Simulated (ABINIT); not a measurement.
# Quasiparticle gap of InP (F-43m) in ABINIT, part 3 of 3

Aim: the G0W0 gap of InP (F-43m) on LDA, step by step.

ABINIT 10.8.3; LDA and many-body steps on it, plane waves. Known limits of the many-body steps: not at the basis limit; screening runs away on this mesh; no spin-orbit coupling; coarse k mesh.

So far. Step 4 (Empty states on the mesh, 4×4×4 mesh, 171 bands): On this mesh the gap is 0.457 eV. Step 5 (Screening, 4×4×4 mesh, 163 bands, screening to 225.9 eV): Local fields lower ε∞ by 6 %. The value itself is an artefact of the mesh, where one narrow direct gap carries too much weight.

## 6. Self-energy, 4×4×4 mesh, 163 bands, screening to 225.9 eV

The self-energy is evaluated for the states that the input lists, and the levels follow from it, in one-shot runs by the linearised quasiparticle equation.

This step: G0W0 on LDA, plane waves, norm-conserving pseudopotentials.

Contents of run.abi:

```
acell 3*1.0 Angstrom
rprim 
  -0.000000000000 2.934350000000 2.934350000000
  2.934350000000 -0.000000000000 2.934350000000
  2.934350000000 2.934350000000 -0.000000000000
ntypat 2
znucl 49 15
natom 2
typat 1 2
xred 
  0.000000000000 0.000000000000 0.000000000000
  0.250000000000 0.250000000000 0.250000000000
pp_dirpath "pseudos"
pseudos "In.upf, P.upf"
ecut 33
ngkpt 4 4 4
nshiftk 1
shiftk 0 0 0
kptopt 1
chksymbreak 0
istwfk *1
occopt 1
irdwfk 1
optdriver 4
nband 163
gwcalctyp 0
ecutsigx 33
symsigma 1
nkptgw 3
kptgw 
  0.0000000000 0.0000000000 0.0000000000
  0.5000000000 0.0000000000 0.0000000000
  0.5000000000 0.5000000000 0.0000000000
bdgw 
  11 17
  12 16
  12 15
ecuteps 8.3
irdscr 1
ppmodel 1
indata_prefix "in"
outdata_prefix "out"
tmpdata_prefix "tmp"
```

Command:

```
OMP_NUM_THREADS=1 mpirun -n 4 abinit run.abi > log
```

Numbers of over 12 decimals in the logs are rounded to 6 here.

Output:

```text
.Version 10.8.3 of ABINIT. v10.8.2 released Aug 2026.

 Symmetries : space group F-4 3 m (#216); Bravais cF (face-center cubic)
[... echo of the input left out ...]
== DATASET  1 ==================================================================
-   mpi_nproc: 4, omp_nthreads: 1 (-1 if OMP is not activated)

--- !DatasetInfo
iteration_state: {dtset: 1, }
dimensions: {natom: 2, nkpt: 8, mband: 163, nsppol: 1, nspinor: 1, nspden: 1, mpw: 3119, }
cutoff_energies: {ecut:  33.0, pawecutdg:  -1.0, }
electrons: {nelect:   2.60000000E+01, charge:   0.00000000E+00, occopt:   1.00000000E+00, tsmear:   1.00000000E-02, }

 SIGMA: Calculation of the GW corrections

 Based on a program developped by R.W. Godby, V. Olevano, G. Onida, and L. Reining.
 Incorporated in ABINIT by V. Olevano, G.-M. Rignanese, and M. Torrent.
.Using double precision arithmetic ; gwpc =  8

[... cell and pseudopotentials left out ...]
--------------------------------------------------------------------------------

 ==== K-mesh for the wavefunctions ====
 Number of points in the irreducible wedge :     8
[... list of points left out ...]
 Together with 24 symmetry operations and time-reversal symmetry
 yields    64 points in the full Brillouin Zone.

 ==== Q-mesh for screening function ====
 Number of points in the irreducible wedge :     8
[... list of points left out ...]
 Together with 24 symmetry operations and time-reversal symmetry
 yields    64 points in the full Brillouin Zone.

 vcoul_init : cutoff-mode = AUXILIARY_FUNCTION
 q-points for optical limit:   1
     1)      0.000010    0.000020    0.000030
 setmesh: FFT mesh size selected  =    45x   45x   45
          total number of points  =        91125

 Number of electrons calculated from density =   26.0000; Expected =   26.0000
 average of density, n =  0.076245
 r_s =    1.4630
 omega_plasma =   26.6355 [eV]

 === KS Band Gaps ===
  >>>> For spin  1
   Minimum direct gap =   0.4573 [eV], located at k-point      :   0.0000  0.0000  0.0000
   Fundamental gap    =   0.4573 [eV], Top of valence bands at :   0.0000  0.0000  0.0000
                                       Bottom of conduction at :   0.0000  0.0000  0.0000
 SIGMA fundamental parameters:
 PLASMON POLE MODEL  1
 number of plane-waves for SigmaX                 3119
 number of plane-waves for SigmaC and W            387
 number of plane-waves for wavefunctions          3119
 number of bands                                   163
 number of independent spin polarizations            1
 number of spinorial components                      1
 number of k-points in IBZ                           8
 number of q-points in IBZ                           8
 number of symmetry operations                      24
 number of k-points in BZ                           64
 number of q-points in BZ                           64
 number of frequencies for dSigma/dE                 9
 frequency step for dSigma/dE [eV]                0.25
 number of omega for Sigma on real axis              0
 max omega for Sigma on real axis  [eV]           0.00
 zcut for avoiding poles [eV]                     0.10

 EPSILON^-1 parameters (SCR file):
 dimension of the eps^-1 matrix on file            387
 dimension of the eps^-1 matrix used               387
 number of plane-waves for wavefunctions          3119
 number of bands                                   163
 number of q-points in IBZ                           8
 number of frequencies                               2
 number of real frequencies                          1
 number of imag frequencies                          1

 matrix elements of self-energy operator (all in [eV])

 Perturbative Calculation

--- !SelfEnergy_ee
iteration_state: {dtset: 1, }
kpoint     : [   0.000,    0.000,    0.000, ]
spin       : 1
KS_gap     :    0.457
QP_gap     :    1.309
Delta_QP_KS:    0.852
data: !SigmaeeData |
     Band     E0 <VxcDFT>   SigX SigC(E0)      Z dSigC/dE  Sig(E)    E-E0       E
       11   4.737 -12.866 -14.742   1.056   0.775  -0.291 -13.501  -0.635   4.102
       12   4.737 -12.866 -14.742   1.056   0.775  -0.291 -13.501  -0.635   4.102
       13   4.737 -12.866 -14.742   1.056   0.775  -0.291 -13.501  -0.635   4.102
       14   5.194 -12.080  -7.881  -3.924   0.788  -0.269 -11.863   0.217   5.411
       15   8.694 -11.123  -6.361  -4.333   0.794  -0.260 -10.782   0.341   9.036
       16   8.694 -11.123  -6.361  -4.333   0.794  -0.260 -10.782   0.341   9.036
       17   8.694 -11.123  -6.361  -4.333   0.794  -0.260 -10.782   0.341   9.036

--- !SelfEnergy_ee
iteration_state: {dtset: 1, }
kpoint     : [   0.500,    0.000,    0.000, ]
spin       : 1
KS_gap     :    2.280
QP_gap     :    3.148
Delta_QP_KS:    0.868
data: !SigmaeeData |
     Band     E0 <VxcDFT>   SigX SigC(E0)      Z dSigC/dE  Sig(E)    E-E0       E
       12   3.752 -12.294 -14.467   1.379   0.773  -0.294 -12.908  -0.614   3.138
       13   3.752 -12.294 -14.467   1.379   0.773  -0.294 -12.908  -0.614   3.138
       14   6.032 -11.573  -7.312  -3.941   0.794  -0.259 -11.319   0.254   6.286
       15   9.434 -10.770  -5.905  -4.538   0.792  -0.263 -10.511   0.259   9.693
       16   9.434 -10.770  -5.905  -4.538   0.792  -0.263 -10.511   0.259   9.693

--- !SelfEnergy_ee
iteration_state: {dtset: 1, }
kpoint     : [   0.500,    0.500,    0.000, ]
spin       : 1
KS_gap     :    3.948
QP_gap     :    4.638
Delta_QP_KS:    0.689
data: !SigmaeeData |
     Band     E0 <VxcDFT>   SigX SigC(E0)      Z dSigC/dE  Sig(E)    E-E0       E
       12   2.391 -11.496 -14.128   1.821   0.768  -0.301 -12.119  -0.623   1.768
       13   2.391 -11.496 -14.128   1.821   0.768  -0.301 -12.119  -0.623   1.768
       14   6.340  -9.580  -5.625  -3.874   0.806  -0.241  -9.514   0.066   6.406
       15   6.853 -10.943  -6.695  -4.009   0.797  -0.255 -10.752   0.190   7.043

== END DATASET(S) ==============================================================
================================================================================

 -outvars: echo values of variables after computation  --------
           etotal      0.0000000000E+00
            nband         163
             nkpt           8
          spgroup         216
 [... the other variables as echoed above ...]

 Calculation completed.
```

Run time: 43 s. Hardware: 4 MPI ranks of Arm Neoverse V2, shared host; peak memory 1.4 GiB; 2.9 min of CPU time.

Numbers from this step:

* G0W0 gap on the points computed: 1.309 eV
* starting gap on the mesh: 0.4573 eV
* k of the valence top: 0, 0, 0
* k of the conduction bottom: 0, 0, 0
* Z at the valence top: 0.775
* Z at the conduction bottom: 0.788
* least direct G0W0 gap on the computed points: 1.309 eV

The gap on the mesh goes from 0.46 eV to 1.31 eV, a correction of +0.85 eV.

Limits: finite bands, cutoff and mesh; no spin-orbit coupling; coarse k mesh. v1 is the top filled band, c1 the lowest empty one. The levels before and after the correction (eV, zero at the valence-band top of each column):

```csv
,conduction bottom,valence top
Kohn-Sham,0.46,0.00
G0W0,1.31,0.00
```

```
             level  energy (eV)
Kohn-Sham  Γ v3-v1        0.000
Kohn-Sham     Γ c1        0.457
Kohn-Sham  Γ c2-c4        3.957
     G0W0  Γ v3-v1        0.000
     G0W0     Γ c1        1.309
     G0W0  Γ c2-c4        4.934
```

## 7. Where the time went

Times are wall times on 4 MPI ranks of Arm Neoverse V2, shared host, good to a factor of about two.

| step | time | share | memory (GiB) |
| --- | --- | --- | --- |
| ground state | 10 s | 6 % | 0.31 |
| bands along the symmetry lines | 15 s | 9 % | 0.31 |
| empty states on the mesh | 44 s | 25 % | 2.3 |
| screening | 62 s | 35 % | 1.2 |
| self-energy | 43 s | 25 % | 1.4 |

## 8. Results

| Item | Value |
| --- | --- |
| LDA gap | 0.46 eV, direct |
| G0W0 gap on the mesh | 1.31 eV |
| GW settings | 4×4×4 mesh, 163 bands, screening to 225.9 eV, Godby-Needs plasmon pole |
| known limits | not at the basis limit; screening runs away on this mesh; no spin-orbit coupling; coarse k mesh |

**Reading.** G0W0 moves the gap on the mesh from 0.46 eV to 1.31 eV (+0.85 eV), with Z of 0.78 and 0.79 at the edges. Local fields lower the RPA ε∞ on this mesh from 133.14 to 125.31; a Γ-centred mesh this coarse tends to raise both, most where the direct gap is narrow, while a short band sum lowers them. Only 3 of the mesh's irreducible points were corrected, so a valley elsewhere could overtake. Bands and cutoff are finite, so the gap is not at the basis limit. The miss can reach some tenths of an eV and take either sign; the mesh is an error of its own. In the G0W0 run levels were corrected at 3 k points alone, so a gap called «on the mesh» is the least over those, and an edge elsewhere would be missed. The 4×4×4 mesh is coarse for this cell, which bears on the long-range parts of exchange and screening. On this mesh the RPA ε∞ passes 90, more than nearly any semiconductor shows; a coarse mesh does this where one point with a narrow direct gap carries much weight. The screening is then too strong, and the G0W0 gap should not be taken as the material's. The many-body steps are scalar-relativistic: spin-orbit coupling is not in them.

[Paths, hosts, dates, memory and timing lines, banners, echoed tables and standing remarks are left out of the program output.]

[Logs are printed without paths, hosts, clocks, repeated set-up lines and the standing remarks that a program may print on its own settings, such as how far it seeks lower states.]

[Runs of the session that timed out or met a known fault of the program may be left out.]

[Hosts, paths, dates, database ids (printed as entryN), source tags and the programs' standing remarks are cut or masked in the printed files.]

[G0W0 gaps are taken among the corrected bands and points alone; a level outside them can change the order at an edge.]

[Where the unnamed code stands beside ABINIT at settings called matched, ABINIT's density can come from a denser mesh and the files from another edition; pairs whose starting gaps differed by over 0.03 eV were left out, so agreement reads better than it is.]
